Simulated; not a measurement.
**Formation energy and levels of the substitutional impurity Mo_V in NaCaVO4 (Cmcm)**

Charge states of Mo_V in NaCaVO4 (Cmcm), set against the band edges. Model: a cell of 28 host atoms with 1 V taken out and 1 Mo put in.

Calculated with an electronic-structure code; place-levels on PBEsol runs: charge-transition levels and formation energies with image-charge correction and potential alignment at the atomic sites; PAW set soft_1.

Report form: the programs' logs are mostly left out.

## 1. The structure

The cell holds 28 atoms: 4 Na, 4 Ca, 3 V, 1 Mo and 16 O. Its edges and angles: a = 5.850 Å, b = 9.253 Å, c = 7.106 Å, α = 90.0°, β = 90.0°, γ = 90.0°. It derives from NaCaVO4 (space group Cmcm). Nearest the centre at fractional (0.500, 0.352, 0.250): Mo12 at 0.00 Å, O14 at 1.69 Å, O20 at 1.69 Å, O28 at 1.74 Å, O23 at 1.74 Å, Na4 at 3.03 Å, Na3 at 3.33 Å, Na2 at 3.57 Å.

Known beforehand: the electronic dielectric constant, (3.41, 3.40, 3.29), and the static one, (23.61, 8.76, 7.34), computed on the host (DFPT, PBEsol).

The cell's shortest repeat is 5.8 Å.

## 2. What was run first

Levels follow from differences of total energies between charge states, each relaxed by itself.

Each atom starts 0.05 Å or so off its site in a random direction: a symmetric start keeps its symmetry, and would miss off-centre moves and Jahn–Teller distortions. Forces are taken at one point at (¼, ¼, ¼). The cell holds 1 electron more than the neutral one, with a uniform background that keeps it neutral on the whole.

The sampling was tested on the host first: at the k-points planned (1x1x1 shifted 0.25 0.25 0.25) its energy lies 0.000 eV an atom from the dense-mesh value, under the bound of 0.02 eV set for this test; that bounds the host's error, not the defect's.

One state's input; the others differ in charge, spin, start and seed, and in occupations where the table says so.

Input file qm1.relax_smeared/input.yaml:

```yaml
crystal:
  lattice:
    - [5.84954686, 0.0, 0.0]
    - [0.0, 9.2529522, 0.0]
    - [0.0, 0.0, 7.10634231]
  atoms:
    - { symbol: Na, position: [0.0, 0.82040618, 0.75] }
    - { symbol: Na, position: [0.5, 0.32040618, 0.75] }
    - { symbol: Na, position: [0.0, 0.17959382, 0.25] }
    - { symbol: Na, position: [0.5, 0.67959382, 0.25] }
    - { symbol: Ca, position: [0.0, 0.5, 0.5] }
    - { symbol: Ca, position: [0.5, 0.0, 0.5] }
    - { symbol: Ca, position: [0.0, 0.5, 0.0] }
    - { symbol: Ca, position: [0.5, 0.0, 0.0] }
    - { symbol: V, position: [0.0, 0.14794337, 0.75] }
    - { symbol: V, position: [0.5, 0.64794337, 0.75] }
    - { symbol: V, position: [0.0, 0.85205663, 0.25] }
    - { symbol: Mo, position: [0.5, 0.35205663, 0.25] }
    - { symbol: O, position: [0.0, 0.74561744, 0.05756989] }
    - { symbol: O, position: [0.5, 0.24561744, 0.05756989] }
    - { symbol: O, position: [0.0, 0.25438256, 0.55756989] }
    - { symbol: O, position: [0.5, 0.75438256, 0.55756989] }
    - { symbol: O, position: [0.0, 0.25438256, 0.94243011] }
    - { symbol: O, position: [0.5, 0.75438256, 0.94243011] }
    - { symbol: O, position: [0.0, 0.74561744, 0.44243011] }
    - { symbol: O, position: [0.5, 0.24561744, 0.44243011] }
    - { symbol: O, position: [0.24110214, 0.03747483, 0.75] }
    - { symbol: O, position: [0.74110214, 0.53747483, 0.75] }
    - { symbol: O, position: [0.25889786, 0.46252517, 0.25] }
    - { symbol: O, position: [0.75889786, 0.96252517, 0.25] }
    - { symbol: O, position: [0.25889786, 0.53747483, 0.75] }
    - { symbol: O, position: [0.75889786, 0.03747483, 0.75] }
    - { symbol: O, position: [0.24110214, 0.96252517, 0.25] }
    - { symbol: O, position: [0.74110214, 0.46252517, 0.25] }
  host:
    repeats: [1, 1, 1]
    atoms:
      - { symbol: Na, position: [0.0, 0.82040618, 0.75] }
      - { symbol: Na, position: [0.5, 0.32040618, 0.75] }
      # ... 26 more atoms of the perfect host
total_charge: -1
basis:
  ecutwfc: 420
  xc_grid: 2
hamiltonian:
  xc: pbesol
  pseudopotentials: { kind: paw, paw: { folder: soft_1 }, xc_functional: pbe }
kpoints:
  mp_grid: { grid: [1, 1, 1], shift: [0.25, 0.25, 0.25] }
scf:
  occupations: { method: fermi_dirac, width: 0.01 }
  max_iter: 100
output:
  forces: true
  charged_corrections:
    epsilon: [3.41, 3.4, 3.29]
    static_epsilon: [23.61, 8.76, 7.34]
    defect_position: [0.5, 0.352057, 0.25]
relax:
  f_tol: 0.02
  max_steps: 80
  random_displacement: { amplitude: 0.05, seed: 4934 }
checkpoint:
  write: "../qm1.relax_smeared.run"
  compress: false
  write_wavefunctions: true
  write_every: 100000
```

Started as:

```bash
dft run input.yaml --threads 4 --pin off --max-ram 15073MiB --backend cpu --events-out ev --progress --plain --runs-dir out
```

Defect states can disperse in a cell of this size, so the energy is taken again at a 2×2×2 shifted mesh, on the relaxed structure.

The run of this state that the levels use, under PBEsol:

Input file qm1.point/input.yaml:

```yaml
crystal:
  checkpoint: "../qm1.relax_smeared.run"
  host: checkpoint
total_charge: -1
basis:
  ecutwfc: 420
  xc_grid: 2
hamiltonian:
  xc: pbesol
  pseudopotentials: { kind: paw, paw: { folder: soft_1 }, xc_functional: pbe }
kpoints:
  mp_grid: { grid: [2, 2, 2], shift: [0.5, 0.5, 0.5] }
scf:
  occupations: { method: fermi_dirac, width: 0.01 }
  max_iter: 100
output:
  forces: true
  eigenvalues: true
  charged_corrections:
    epsilon: [3.41, 3.4, 3.29]
    static_epsilon: [23.61, 8.76, 7.34]
    defect_position: [0.5, 0.352057, 0.25]
  eigenstates: { localisation: true }
  populations: true
  band_densities: [{ bands: [v1, v1] }, { bands: [c1, c1] }]
  write_density: true
  write_potential: true
  volumetric_format: npy
checkpoint:
  read: "../qm1.relax_smeared.run"
  write: "../qm1.point.run"
  compress: false
  write_wavefunctions: false
  write_every: 100000
```

Relaxations under PBEsol at one point at (¼, ¼, ¼); times on 4 threads of Arm Neoverse V1, shared host:

```
charge  moment (μB)  occupations        outcome  steps  largest displacement against the far atoms (Å)  time
    −1            0        fixed  not converged      -                                               -  14 s
    −1            0  fermi-dirac      converged     25                                            0.70  82 s
     0            1        fixed      converged      9                                            0.35  47 s
    +1            0        fixed      converged      6                                            0.16  17 s
    −1            2        fixed      converged     12                                            0.38  88 s
```

Single points under PBEsol at a 2×2×2 shifted mesh; times on 4 threads of Arm Neoverse V1, shared host:

| charge | moment (μB) | occupations | outcome | time |
| --- | --- | --- | --- | --- |
| −1 | 0 | fermi-dirac | converged | 16 s |
| 0 | 1 | fermi-dirac | converged | 33 s |
| +1 | 0 | fermi-dirac | converged | 12 s |
| −1 | 2 | fermi-dirac | converged | 39 s |

Distances (Å) from Mo12 to the nearest atoms after relaxation with PBEsol:

```csv
charge,moment (μB),1.,2.,3.,4.,5.,6.
−1,0,O 1.82,O 1.83,O 1.87,O 1.87,Na 3.11,Na 3.27
−1,2,O 1.80,O 1.80,O 1.85,O 1.85,Na 3.12,Na 3.34
0,1,O 1.79,O 1.79,O 1.84,O 1.84,Na 3.11,Na 3.35
+1,0,O 1.74,O 1.74,O 1.79,O 1.79,Na 3.17,Na 3.39
```

## 3. Placing the levels, PBEsol, a 2×2×2 shifted mesh

A charged cell interacts with its images and the background, and its potential has another zero than the host's. place-levels removes the first by a point-charge model, screened by the static dielectric constant since the ions have relaxed around the charge, and the second by comparing potentials at atoms far from the defect.

The host is a run of the defect-free crystal in the same cutoffs, grids and k-points, so that basis and sampling errors cancel in part in the differences. Its band edges come from a run of the primitive cell that searches the zone for them. Chemical potentials are energies per atom of V (bcc) and Mo (bcc), run with the same functional and cutoff.

Input file levels.point.yaml:

```yaml
host:
  run: host.point.run
  levels_from: { run: edges.point.run }
states: [qm1.point.run, q0_M1.point.run, qp1.point.run, qm1_M2.point.run]
geometry_from:
  qm1.point.run: qm1.relax_smeared.run
  q0_M1.point.run: q0_M1.relax.run
  qp1.point.run: qp1.relax.run
  qm1_M2.point.run: qm1_M2.relax.run
  host.point.run: host.relax.run
chemical_potentials:
  V:
    energy: -2885.293891
    dataset: "<sha256 of the dataset>"
  Mo:
    energy: -4897.504667
    dataset: "<sha256 of the dataset>"
epsilon: [3.41, 3.4, 3.29]
static_epsilon: [23.61, 8.76, 7.34]
vertical:
  - { from: qm1.point.run, to: qm1.point_neutral.run }
  - { from: qp1.point.run, to: qp1.point_neutral.run }
  - { from: qm1_M2.point.run, to: qm1_M2.point_neutral.run }
```

Started as:

```bash
dft place-levels levels.point.yaml -- --threads 4 --pin off --max-ram 15073MiB
```

Run time: 0.44 s. Hardware: 4 threads of Arm Neoverse V1, shared host.

Under PBEsol the gap is 3.67 eV, (+1/0) 3.32, (0/−1) 3.67 (with band filling) eV.

Levels between the charges placed, in eV above the valence top:

```
        gap (eV)  (+1/0)  (0/−1)
PBEsol      3.67    3.32    3.67
```

Corrections by state:

| charge | moment (μB) | image terms and alignment (eV) | band filling (eV) | ε used | over the lowest of its charge, as the program ranks them, band filling apart (eV) |
| --- | --- | --- | --- | --- | --- |
| +1 | 0.0 | 0.537 | - | principal values (7.34, 8.76, 23.61) | 0.000 |
| 0 | 1.0 | 0.000 | - | - | 0.000 |
| −1 | 2.0 | -0.414 | -0.135 | principal values (7.34, 8.76, 23.61) | 0.000 |
| −1 | 0.0 | -0.202 | - | principal values (7.34, 8.76, 23.61) | 0.112 |

The charged structures listed were also run neutral, and place-levels reads from each pair, by the potential or the spins, how wide the charge is by which they differ; that can be the carrier of either run.

```
charge  rms radius (Å)  spread where it is widest against the cell (Å)  wide from (Å)  reading
    +1             3.3                                            2.35           1.60     wide
    −1             4.0                                            3.06           1.60     wide
```

The neutral runs of these pairs need not share the spin of the lowest neutral state, and very wide values only mean spread over the cell.

From the program's caveats on the states, each cut to its opening words:

- charge +1: it parts from the run at its places by a charge that spreads by about 2.4 Å along one vector (1.6 Å or more is wide), by its potential at epsilon [3.41, 3.4, [...]
- charge +1: its alignment with the host at atomic sites is doubtful: the mean over the far sites moves by +0.1060 eV from their farther parts to their nearer, more than [...]
- charge +1: its displacements don't fall off away from the defect: farther atoms stand 0.083 Å off the host's places
- charge 0 (1 μB): its displacements don't fall off away from the defect: farther atoms stand 0.032 Å off the host's places
- charge −1 (2 μB): it parts from the run at its places by a charge that spreads by about 3.1 Å along one vector (1.6 Å or more is wide), by its potential at epsilon [3.41, 3.4, [...]
- charge −1 (2 μB): a band-filling correction moves a carrier to the host's band edge, which changes its energy by -0.135 eV
- charge −1 (2 μB): its alignment with the host at atomic sites is doubtful: the mean over the far sites moves by -0.1398 eV from their farther parts to their nearer, more than [...]
- charge −1 (2 μB): its moments differ from the host's by 1.6 Bohr magnetons in all (their sizes sum to 1.6), and by over 0.25 at 1 of the sites, 1 far from the defect: check that [...]
- charge −1 (2 μB): its displacements don't fall off away from the defect: farther atoms stand 0.051 Å off the host's places
- charge −1: it parts from the run at its places by a charge that spreads by about 1 Å along one vector (1 Å or more is wide), by the spins about the atoms, where the cell [...]

Chemical potentials of the elements' reference phases, run alike. Formation energies (elemental references), with the Fermi level at the valence top and at the conduction bottom (gap 3.67 eV):

```
charge  at valence top (eV)  at conduction bottom (eV)  correction included (eV)
    +1                -0.28                       3.38                      0.54
     0                 3.04                       3.04                      0.00
    −1                 6.71                       3.04                     -0.55
```

(Fermi level (eV), lowest formation energy (eV)): (0.00, -0.28), (0.33, 0.05), (0.67, 0.38), (1.00, 0.72), (1.33, 1.05), (1.66, 1.38), (2.00, 1.72), (2.33, 2.05), (2.67, 2.39), (3.00, 2.72), (3.33, 3.04), (3.67, 3.04)

## 4. Levels against the band edges, PBEsol, k-mesh 1x1x1 Gamma

The energy is taken again at the zone centre alone, on the same structure.

Input file qm1.s0/input.yaml:

```yaml
crystal:
  checkpoint: "../qm1.relax_smeared.run"
  host: checkpoint
total_charge: -1
basis:
  ecutwfc: 420
  xc_grid: 2
hamiltonian:
  xc: pbesol
  pseudopotentials: { kind: paw, paw: { folder: soft_1 }, xc_functional: pbe }
kpoints:
  mp_grid: { grid: [1, 1, 1] }
scf:
  occupations: { method: fermi_dirac, width: 0.01 }
  max_iter: 100
output:
  forces: true
  eigenvalues: true
  charged_corrections:
    epsilon: [3.41, 3.4, 3.29]
    static_epsilon: [23.61, 8.76, 7.34]
    defect_position: [0.5, 0.352057, 0.25]
checkpoint:
  read: "../qm1.relax_smeared.run"
  write: "../qm1.s0.run"
  compress: false
  write_wavefunctions: false
  write_every: 100000
```

Run time: 3 s. Hardware: 4 threads; peak memory 0.53 GiB.

Input file levels.s0.yaml:

```yaml
host:
  run: host.s0.run
  levels_from: { run: edges.s0.run }
states: [qm1.s0.run, q0_M1.s0.run, qp1.s0.run, qm1_M2.s0.run]
geometry_from:
  qm1.s0.run: qm1.relax_smeared.run
  q0_M1.s0.run: q0_M1.relax.run
  qp1.s0.run: qp1.relax.run
  qm1_M2.s0.run: qm1_M2.relax.run
  host.s0.run: host.relax.run
chemical_potentials:
  V:
    energy: -2885.293891
    dataset: "<sha256 of the dataset>"
  Mo:
    energy: -4897.504667
    dataset: "<sha256 of the dataset>"
```

Started as:

```bash
dft place-levels levels.s0.yaml -- --threads 4 --pin off --max-ram 15073MiB
```

Run time: 0.23 s. Hardware: 4 threads.

Under PBEsol the gap is 3.67 eV, (+1/0) 3.30, (0/−1) 3.73 (outside the gap) (with band filling) eV; the stage before (PBEsol, at other k-points) gave a gap of 3.67 eV and levels within 0.06 eV of these.

## 5. Placing the levels, PBEsol, k-mesh 1x1x1 quarter point

The energy is taken again at one point at (¼, ¼, ¼), on the same structure.

qm1.s1/input.yaml, as its differences from qm1.s0/input.yaml of step 4:

```diff
@@ -11,3 +11,3 @@
 kpoints:
-  mp_grid: { grid: [1, 1, 1] }
+  mp_grid: { grid: [1, 1, 1], shift: [0.25, 0.25, 0.25] }
 scf:
@@ -24,3 +24,3 @@
   read: "../qm1.relax_smeared.run"
-  write: "../qm1.s0.run"
+  write: "../qm1.s1.run"
   compress: false
```

The job ended after 2.3 s (4 threads; peak memory 0.63 GiB; 7 s of CPU time).

Input file levels.s1.yaml:

```yaml
host:
  run: host.s1.run
  levels_from: { run: edges.s1.run }
states: [qm1.s1.run, q0_M1.s1.run, qp1.s1.run, qm1_M2.s1.run]
geometry_from:
  qm1.s1.run: qm1.relax_smeared.run
  q0_M1.s1.run: q0_M1.relax.run
  qp1.s1.run: qp1.relax.run
  qm1_M2.s1.run: qm1_M2.relax.run
  host.s1.run: host.relax.run
chemical_potentials:
  V:
    energy: -2885.293891
    dataset: "<sha256 of the dataset>"
  Mo:
    energy: -4897.504667
    dataset: "<sha256 of the dataset>"
```

Started as:

```bash
dft place-levels levels.s1.yaml -- --threads 4 --pin off --max-ram 15073MiB
```

Elapsed: 0.25 s, on 4 threads.

Under PBEsol the gap is 3.67 eV, (+1/0) 3.33, (0/−1) 3.67 (with band filling) eV; the stage before (PBEsol, at other k-points) gave a gap of 3.67 eV and levels within 0.06 eV of these.

(Part 1 of 2 ends here.)

[Logs are printed without paths, hosts, clocks, repeated set-up lines and the standing remarks that a program may print on its own settings, such as how far it seeks lower states.]

[Hosts, paths, dates, database ids (printed as entryN), source tags and the programs' standing remarks are cut or masked in the printed files.]

[Where a table of states has a column of steps, it counts the stored structures, which are thinned; the runs took as many ionic steps or more.]

[A defect's name tells the site on which it was built; relaxed atoms can leave that site.]

[For some hosts the program warned that the k-mesh of the response run may be too coarse for force constants and the static dielectric constant; such warnings are not shown here.]
